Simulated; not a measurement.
Records of electronic-structure calculations.

```cif
data_pdcl2
_symmetry_space_group_name_H-M 'R-3:H'
_symmetry_Int_Tables_number 148
_cell_length_a 13.1297
_cell_length_b 13.1297
_cell_length_c 8.9412
_cell_angle_alpha 90.000
_cell_angle_beta 90.000
_cell_angle_gamma 120.000
_cell_volume 1334.86
loop_
_atom_site_label
_atom_site_type_symbol
_atom_site_symmetry_multiplicity
_atom_site_Wyckoff_symbol
_atom_site_fract_x
_atom_site_fract_y
_atom_site_fract_z
_atom_site_occupancy
Pd1 Pd 18 f 0.83835 0.95287 0.84982 1
Cl1 Cl 18 f 0.39205 0.12594 0.33401 1
Cl2 Cl 18 f 0.83925 0.95276 0.29753 1
_calc_subject 'PdCl2 (R-3) as a reference phase'
_calc_method 'plane-wave PAW DFT, PBEsol; relaxation of a reference phase for chemical potentials; PAW set soft_1'
_calc_program 'unnamed code'
_calc_settings 'cutoff 420 eV, 4×4×4 k-mesh, smearing width 0.01 eV, PAW set soft 1'
_calc_cost '1 run, 3 min in all on 4 threads of Arm Neoverse V2, shared host (the runs of this entry)'
_calc_formation_energy_from_pd_fcc_and_cl_cl2_molecule '-0.562 eV/atom'
_calc_volume_per_atom_start_and_end '24.69 and 24.72 Å³'
_calc_cell_vectors_at_the_end_lengths '8.145, 8.145, 8.145 Å'
```

[Logs are printed without paths, hosts, clocks, repeated set-up lines and the standing remarks that a program may print on its own settings, such as how far it seeks lower states.]

[Hosts, paths, dates, database ids (printed as entryN), source tags and the programs' standing remarks are cut or masked in the printed files.]
